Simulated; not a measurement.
# TaAlO4 (C2/m): the host for defect calculations, part 3 of 3

Aim: the runs on the perfect crystal TaAlO4 (C2/m) that a defect calculation needs first.

Plane-wave PAW DFT, LDA; single point of the host's primitive cell on a dense mesh (the session's first sound run).

So far: Starting point; Primitive cell on a dense mesh; Self-consistent run; Defect free supercell relaxed from its symmetric sites.

## (5) Defect free supercell relaxed from displaced atoms

This step: plane-wave PAW DFT, LDA; relaxation of the defect-free supercell from random displacements, a test of the host's stability.

The input, pristine.rattled/input.yaml:

```yaml
crystal:
  lattice:
    - [0.0, -11.2497219756, 0.0]
    - [-12.0517728624, 3.7499073252, -0.0020329923]
    - [3.9027782187, 0.0, -12.1971294045]
  atoms:
    - { symbol: Ta, position: [0.2980209542, 0.3940628625, 0.3840099074] }
    - { symbol: Ta, position: [0.0353123792, 0.1059371375, 0.1159900926] }
    - { symbol: Al, position: [0.2663918285, 0.2991754854, 0.0895154761] }
    - { symbol: Al, position: [0.0669415049, 0.2008245146, 0.4104845239] }
    - { symbol: O, position: [0.119316348, 0.357949044, 0.3990185498] }
    - { symbol: O, position: [0.2140169853, 0.142050956, 0.1009814502] }
    - { symbol: O, position: [0.3140600097, 0.4421800292, 0.0669898397] }
    - { symbol: O, position: [0.0192733236, 0.0578199708, 0.4330101603] }
    - { symbol: O, position: [0.0471194971, 0.1413584912, 0.2631543606] }
    - { symbol: O, position: [0.2862138363, 0.3586415088, 0.2368456394] }
    - { symbol: O, position: [0.087542348, 0.262627044, 0.0710823108] }
    - { symbol: O, position: [0.2457909853, 0.237372956, 0.4289176892] }
    - { symbol: Ta, position: [0.2980209542, 0.3940628625, 0.8840099074] }
    - { symbol: Ta, position: [0.0353123792, 0.1059371375, 0.6159900926] }
    - { symbol: Al, position: [0.2663918285, 0.2991754854, 0.5895154761] }
    - { symbol: Al, position: [0.0669415049, 0.2008245146, 0.9104845239] }
    - { symbol: O, position: [0.119316348, 0.357949044, 0.8990185498] }
    - { symbol: O, position: [0.2140169853, 0.142050956, 0.6009814502] }
    - { symbol: O, position: [0.3140600097, 0.4421800292, 0.5669898397] }
    - { symbol: O, position: [0.0192733236, 0.0578199708, 0.9330101603] }
    - { symbol: O, position: [0.0471194971, 0.1413584912, 0.7631543606] }
    - { symbol: O, position: [0.2862138363, 0.3586415088, 0.7368456394] }
    - { symbol: O, position: [0.087542348, 0.262627044, 0.5710823109] }
    - { symbol: O, position: [0.2457909853, 0.237372956, 0.9289176892] }
    - { symbol: Ta, position: [0.2980209542, 0.8940628625, 0.3840099074] }
    - { symbol: Ta, position: [0.0353123792, 0.6059371375, 0.1159900926] }
    - { symbol: Al, position: [0.2663918285, 0.7991754853, 0.0895154761] }
    - { symbol: Al, position: [0.0669415049, 0.7008245147, 0.4104845239] }
    - { symbol: O, position: [0.119316348, 0.857949044, 0.3990185498] }
    - { symbol: O, position: [0.2140169853, 0.642050956, 0.1009814502] }
[... 108 atom lines left out ...]
    - { symbol: O, position: [0.9807266764, 0.9421800292, 0.5669898397] }
    - { symbol: O, position: [0.6859399903, 0.5578199708, 0.9330101603] }
    - { symbol: O, position: [0.7137861637, 0.6413584912, 0.7631543606] }
    - { symbol: O, position: [0.9528805029, 0.8586415088, 0.7368456394] }
    - { symbol: O, position: [0.7542090147, 0.762627044, 0.5710823109] }
    - { symbol: O, position: [0.912457652, 0.737372956, 0.9289176892] }
basis:
  ecutwfc: 420
  xc_grid: 2
hamiltonian:
  xc: lda
kpoints:
  mp_grid: { grid: [1, 1, 1] }
scf:
  occupations: { method: fermi_dirac, width: 0.01 }
  max_iter: 80
output:
  forces: true
relax:
  f_tol: 0.01
  max_steps: 120
  random_displacement: { amplitude: 0.08, seed: 57 }
checkpoint:
  write: "../pristine.rattled.run"
  compress: false
  write_wavefunctions: false
  write_every: 100000
```

Command:

```sh
dft run input.yaml --threads 4 --pin off --max-ram 15073MiB --backend cpu --events-out ev --progress --plain --runs-dir out
```

Numbers of over 12 decimals in the logs are rounded to 6 here.

Output:

```text
[...]
Crystal: 144 atoms, lattice volume = 1653.765 Å³
Basis set: ecut = 420 eV, 32329 PW (Γ), exchange–correlation on 160×180×180 points (8 copies of the dense FFT grid, shifted against one another)
Bands: 624, of which v1, the nominal top of the filled ones, is band 480 counted from 1 (479 counted from 0)
Symmetry: 1 space group operations
k-points: 1
[...]
SCF iter   1: F=—  HF=-298181.004874 eV  |F-HF|=—  |Δ(HF+E_count)|=         —  Δρ=1.83e-2  dr2=5.32e0  ethr=1.77e-3  ⟨swp⟩=6.0  Hψ=2421  notcnv=0  defer=122
[...]
SCF iter   9: F=-298179.700182 eV  HF=-298179.700183 eV  |F-HF|=1.20e-7  |Δ(HF+E_count)|=   6.53e-7  Δρ=9.38e-6  dr2=1.56e-6  ethr=2.60e-10  ⟨swp⟩=2.0  Hψ=1921  notcnv=0
SCF 1 converged in 9 iterations: F = -298179.700182 eV  dr2 = 1.56e-6
[...]
relax step   1: F+E_penalty+E_count = -298179.70018249 eV  Δ(F+E_penalty+E_count) = +0.000e0 eV  max|allowed force component| = 6.601e0 eV/Å  Δτ_max = 0.0000 Å  (9 SCF iters, dr2 threshold 2.50e-6 eV, accepted)
[...]
relax step   2: F+E_penalty+E_count = -298188.05742858 eV  Δ(F+E_penalty+E_count) = -8.357e0 eV  max|allowed force component| = 1.726e0 eV/Å  Δτ_max = 0.1047 Å  (7 SCF iters, dr2 threshold 1.00e-4 eV, accepted)
relax step   3: F+E_penalty+E_count = -298189.95619524 eV  Δ(F+E_penalty+E_count) = -1.899e0 eV  max|allowed force component| = 9.106e-2 eV/Å  Δτ_max = 0.0955 Å  (7 SCF iters, dr2 threshold 1.00e-4 eV, accepted)
relax step   4: F+E_penalty+E_count = -298189.96979507 eV  Δ(F+E_penalty+E_count) = -1.360e-2 eV  max|allowed force component| = 1.573e-2 eV/Å  Δτ_max = 0.0172 Å  (7 SCF iters, dr2 threshold 5.18e-7 eV, accepted)
SCF iter   1: F=—  HF=-298189.968500 eV  |F-HF|=—  |Δ(HF+E_count)|=         —  Δρ=1.35e-4  dr2=1.75e-4  ethr=1.92e-7  ⟨swp⟩=2.0  Hψ=1114  notcnv=0  defer=139
[...]
SCF iter   6: F=-298189.969945 eV  HF=-298189.969945 eV  |F-HF|=3.32e-9  |Δ(HF+E_count)|=   3.47e-8  Δρ=9.51e-7  dr2=1.51e-8  ethr=1.04e-11  ⟨swp⟩=4.0  Hψ=1690  notcnv=0
SCF 5 converged in 6 iterations: F = -298189.969945 eV  dr2 = 1.51e-8
relax step   5: F+E_penalty+E_count = -298189.96994490 eV  Δ(F+E_penalty+E_count) = -1.498e-4 eV  max|allowed force component| = 1.477e-3 eV/Å  Δτ_max = 0.0021 Å  (6 SCF iters, accepted)
SCF converged after 6 iterations
Free energy (F): -298189.969945 eV
[...]
Internal energy: -298189.969945 eV  (E = F + TS)
E sigma→0 (E₀):  -298189.969945 eV
Fermi energy:    8.680713 eV
[...]
--- Forces (eV/Å), atoms counted from 1 ---
  atom   1  Ta     0.00009313    -0.00019001     0.00016081
  atom   2  Ta    -0.00002265     0.00040339    -0.00089808
  atom   3  Al     0.00023279    -0.00023544    -0.00111310
  atom   4  Al    -0.00066121    -0.00009909     0.00087919
  atom   5  O      0.00019176     0.00015966    -0.00015651
  atom   6  O     -0.00012326    -0.00005125    -0.00006417
  atom   7  O      0.00034936     0.00013020     0.00012473
  atom   8  O     -0.00005848     0.00025482    -0.00031015
  atom   9  O      0.00001492     0.00023791     0.00005364
  atom  10  O     -0.00028684    -0.00000759     0.00012431
  atom  11  O     -0.00038813    -0.00000796     0.00055759
  atom  12  O      0.00069253    -0.00013374    -0.00072978
  atom  13  Ta     0.00032761    -0.00023600     0.00076672
  atom  14  Ta    -0.00025415    -0.00001814    -0.00048305
  atom  15  Al     0.00029564     0.00022283    -0.00053978
  atom  16  Al     0.00040049    -0.00023481     0.00051300
  atom  17  O     -0.00009225     0.00009283     0.00009798
  atom  18  O     -0.00016010     0.00033425    -0.00001521
  atom  19  O     -0.00004523    -0.00005636    -0.00023132
  atom  20  O     -0.00068865    -0.00002972    -0.00018446
  atom  21  O     -0.00003993    -0.00028570     0.00017508
  atom  22  O      0.00023184    -0.00007730    -0.00056177
  atom  23  O      0.00012191     0.00063787     0.00047080
  atom  24  O     -0.00032438    -0.00015665    -0.00045278
  atom  25  Ta     0.00056560    -0.00071717     0.00082885
  atom  26  Ta    -0.00061105    -0.00000406    -0.00054525
  atom  27  Al     0.00005035    -0.00037503    -0.00046666
  atom  28  Al     0.00036609    -0.00003214     0.00129480
  atom  29  O     -0.00033930     0.00073613    -0.00024222
  atom  30  O      0.00025665     0.00061574     0.00043758
  atom  31  O     -0.00007731    -0.00028033     0.00042186
  atom  32  O     -0.00016932     0.00012688    -0.00007452
  atom  33  O      0.00005029     0.00012032    -0.00055650
  atom  34  O     -0.00022783    -0.00001229    -0.00065101
  atom  35  O     -0.00020883    -0.00006498     0.00041978
  atom  36  O     -0.00012802     0.00021430    -0.00007875
  atom  37  Ta     0.00062943     0.00001121     0.00081738
  atom  38  Ta    -0.00006586     0.00012372    -0.00052372
  atom  39  Al     0.00069157    -0.00025670    -0.00065287
  atom  40  Al    -0.00033988    -0.00049286     0.00013463
[...]
atom 133  Ta     0.00056604     0.00055591     0.00116690
  atom 134  Ta    -0.00013455     0.00039468    -0.00090787
  atom 135  Al     0.00036556     0.00047624    -0.00035821
  atom 136  Al    -0.00036753     0.00016923     0.00029172
  atom 137  O     -0.00024242    -0.00027975    -0.00008091
  atom 138  O     -0.00004594    -0.00094560     0.00004440
  atom 139  O     -0.00001229     0.00004916    -0.00025599
  atom 140  O      0.00056176    -0.00009198    -0.00008826
  atom 141  O      0.00023296    -0.00010002     0.00045092
  atom 142  O      0.00028102    -0.00028470     0.00035796
  atom 143  O     -0.00062738    -0.00007981     0.00013378
  atom 144  O      0.00030014    -0.00047900    -0.00007735
  max |Σ_I F_I| component: 8.74e-6 eV/Å
--- Relaxed structure (5 steps of the walk, 5 accepted, 0 SCFs on fresh bases) ---
  F+E_penalty+E_count = -298189.96994490 eV   max|allowed force component| = 1.477e-3 eV/Å
  atoms:
    - { symbol: Ta, position: [0.298280, 0.394047, 0.383940] }
    - { symbol: Ta, position: [0.035653, 0.106186, 0.115746] }
    - { symbol: Al, position: [0.266698, 0.299344, 0.089433] }
    - { symbol: Al, position: [0.067236, 0.200889, 0.410253] }
    - { symbol: O, position: [0.119755, 0.358464, 0.398557] }
    - { symbol: O, position: [0.214178, 0.141767, 0.101130] }
    - { symbol: O, position: [0.314358, 0.442375, 0.066845] }
    - { symbol: O, position: [0.019579, 0.057861, 0.432840] }
    - { symbol: O, position: [0.047517, 0.141738, 0.262997] }
    - { symbol: O, position: [0.286420, 0.358490, 0.236689] }
    - { symbol: O, position: [0.087863, 0.262802, 0.070731] }
    - { symbol: O, position: [0.246072, 0.237434, 0.428959] }
    - { symbol: Ta, position: [0.298266, 0.394057, 0.883945] }
    - { symbol: Ta, position: [0.035671, 0.106185, 0.615748] }
    - { symbol: Al, position: [0.266722, 0.299345, 0.589439] }
    - { symbol: Al, position: [0.067216, 0.200895, 0.910253] }
    - { symbol: O, position: [0.119740, 0.358467, 0.898561] }
    - { symbol: O, position: [0.214199, 0.141767, 0.601139] }
    - { symbol: O, position: [0.314371, 0.442370, 0.566844] }
    - { symbol: O, position: [0.019554, 0.057864, 0.932844] }
    - { symbol: O, position: [0.047507, 0.141738, 0.762998] }
    - { symbol: O, position: [0.286421, 0.358502, 0.736693] }
    - { symbol: O, position: [0.087884, 0.262800, 0.570732] }
    - { symbol: O, position: [0.246054, 0.237431, 0.928958] }
    - { symbol: Ta, position: [0.298265, 0.894047, 0.383945] }
    - { symbol: Ta, position: [0.035641, 0.606186, 0.115750] }
    - { symbol: Al, position: [0.266684, 0.799344, 0.089440] }
    - { symbol: Al, position: [0.067219, 0.700892, 0.410258] }
    - { symbol: O, position: [0.119740, 0.858459, 0.398557] }
    - { symbol: O, position: [0.214171, 0.641776, 0.101138] }
    - { symbol: O, position: [0.314342, 0.942375, 0.066858] }
    - { symbol: O, position: [0.019563, 0.557861, 0.432845] }
    - { symbol: O, position: [0.047501, 0.641738, 0.262999] }
    - { symbol: O, position: [0.286403, 0.858493, 0.236695] }
    - { symbol: O, position: [0.087848, 0.762801, 0.070733] }
    - { symbol: O, position: [0.246056, 0.737431, 0.428966] }
    - { symbol: Ta, position: [0.298255, 0.894054, 0.883950] }
    - { symbol: Ta, position: [0.035652, 0.606182, 0.615749] }
    - { symbol: Al, position: [0.266701, 0.799340, 0.589442] }
    - { symbol: Al, position: [0.067202, 0.700893, 0.910254] }
    - { symbol: O, position: [0.119728, 0.858472, 0.898565] }
    - { symbol: O, position: [0.214175, 0.641762, 0.601136] }
    - { symbol: O, position: [0.314370, 0.942367, 0.566855] }
    - { symbol: O, position: [0.019548, 0.557866, 0.932844] }
    - { symbol: O, position: [0.047501, 0.641745, 0.763001] }
    - { symbol: O, position: [0.286409, 0.858492, 0.736699] }
    - { symbol: O, position: [0.087863, 0.762799, 0.570735] }
    - { symbol: O, position: [0.246043, 0.737439, 0.928964] }
    - { symbol: Ta, position: [0.631614, 0.394048, 0.383949] }
    - { symbol: Ta, position: [0.368984, 0.106185, 0.115751] }
    - { symbol: Al, position: [0.600027, 0.299339, 0.089442] }
    - { symbol: Al, position: [0.400566, 0.200889, 0.410256] }
    - { symbol: O, position: [0.453087, 0.358461, 0.398558] }
    - { symbol: O, position: [0.547517, 0.141771, 0.101143] }
    - { symbol: O, position: [0.647684, 0.442372, 0.066856] }
    - { symbol: O, position: [0.352904, 0.057858, 0.432843] }
    - { symbol: O, position: [0.380851, 0.141742, 0.263001] }
    - { symbol: O, position: [0.619751, 0.358489, 0.236699] }
    - { symbol: O, position: [0.421193, 0.262799, 0.070731] }
    - { symbol: O, position: [0.579407, 0.237438, 0.428966] }
    - { symbol: Ta, position: [0.631596, 0.394048, 0.883948] }
    - { symbol: Ta, position: [0.369003, 0.106178, 0.615748] }
    - { symbol: Al, position: [0.600053, 0.299339, 0.589440] }
    - { symbol: Al, position: [0.400549, 0.200892, 0.910253] }
[...]
- { symbol: Ta, position: [0.631600, 0.894047, 0.383939] }
    - { symbol: Ta, position: [0.368975, 0.606187, 0.115747] }
    - { symbol: Al, position: [0.600018, 0.799343, 0.089433] }
    - { symbol: Al, position: [0.400549, 0.700889, 0.410249] }
[...]
- { symbol: Ta, position: [0.631587, 0.894054, 0.883945] }
    - { symbol: Ta, position: [0.368988, 0.606181, 0.615740] }
    - { symbol: Al, position: [0.600037, 0.799345, 0.589438] }
    - { symbol: Al, position: [0.400537, 0.700895, 0.910250] }
[...]
- { symbol: Ta, position: [0.964947, 0.394049, 0.383947] }
    - { symbol: Ta, position: [0.702323, 0.106187, 0.115748] }
    - { symbol: Al, position: [0.933368, 0.299346, 0.089441] }
    - { symbol: Al, position: [0.733908, 0.200888, 0.410253] }
[...]
- { symbol: Ta, position: [0.964933, 0.394054, 0.883948] }
    - { symbol: Ta, position: [0.702338, 0.106182, 0.615745] }
    - { symbol: Al, position: [0.933389, 0.299341, 0.589441] }
    - { symbol: Al, position: [0.733885, 0.200897, 0.910254] }
[...]
- { symbol: Ta, position: [0.964935, 0.894050, 0.383945] }
    - { symbol: Ta, position: [0.702306, 0.606183, 0.115748] }
    - { symbol: Al, position: [0.933356, 0.799345, 0.089440] }
    - { symbol: Al, position: [0.733889, 0.700894, 0.410257] }
[...]
- { symbol: O, position: [0.714166, 0.641738, 0.262998] }
    - { symbol: O, position: [0.953071, 0.858495, 0.236694] }
    - { symbol: O, position: [0.754514, 0.762797, 0.070730] }
    - { symbol: O, position: [0.912724, 0.737435, 0.428965] }
    - { symbol: Ta, position: [0.964921, 0.894055, 0.883951] }
    - { symbol: Ta, position: [0.702321, 0.606183, 0.615747] }
    - { symbol: Al, position: [0.933371, 0.799348, 0.589446] }
    - { symbol: Al, position: [0.733872, 0.700890, 0.910252] }
    - { symbol: O, position: [0.786391, 0.858463, 0.898555] }
    - { symbol: O, position: [0.880847, 0.641775, 0.601138] }
    - { symbol: O, position: [0.981030, 0.942373, 0.566847] }
    - { symbol: O, position: [0.686215, 0.557860, 0.932841] }
    - { symbol: O, position: [0.714169, 0.641742, 0.762999] }
    - { symbol: O, position: [0.953073, 0.858510, 0.736700] }
    - { symbol: O, position: [0.754529, 0.762801, 0.570731] }
    - { symbol: O, position: [0.912711, 0.737437, 0.928966] }
```

The job ended after 2.2 min (4 threads of Arm Neoverse V1, shared host; peak memory 2.6 GiB).

The steps of the relaxation:

```
step  energy less that of the first step (eV)  largest force component (eV/Å)
   1                                   0.0000                          6.6011
   2                                  -8.3572                          1.7264
   3                                 -10.2560                          0.0911
   4                                 -10.2696                          0.0157
   5                                 -10.2698                          0.0015
```

The relaxation ends 71 meV an atom lower than the displaced start, with a largest force component of 0.0015 eV/Å.

## (6) Results

| Quantity | Value |
| --- | --- |
| supercell relaxed in its symmetry less the displaced and relaxed one | 0.000 eV |
| energy an atom at the zone centre alone less that on the dense mesh | -0.001 eV |

In words: Step 4: First to last step the energy falls by 0.011 eV; the largest move, 0.007 Å, is that of O137 and 23 other atoms alike. Step 5: The energy fell by 10.270 eV from the randomly displaced start; against the sites as typed, O42 ends farthest off, by 0.01 Å, once the mean shift is taken out. The displaced cell ends within 0.01 eV of the symmetric one relaxed in its symmetry, so no lower structure shows in this supercell. All at zero temperature.

[Logs are printed without paths, hosts, clocks, repeated set-up lines and the standing remarks that a program may print on its own settings, such as how far it seeks lower states.]

[Hosts, paths, dates, database ids (printed as entryN), source tags and the programs' standing remarks are cut or masked in the printed files.]

[Runs of the host that timed out are not shown.]

[For some hosts the program warned that the k-mesh of the response run may be too coarse for force constants and the static dielectric constant; such warnings are not always shown.]
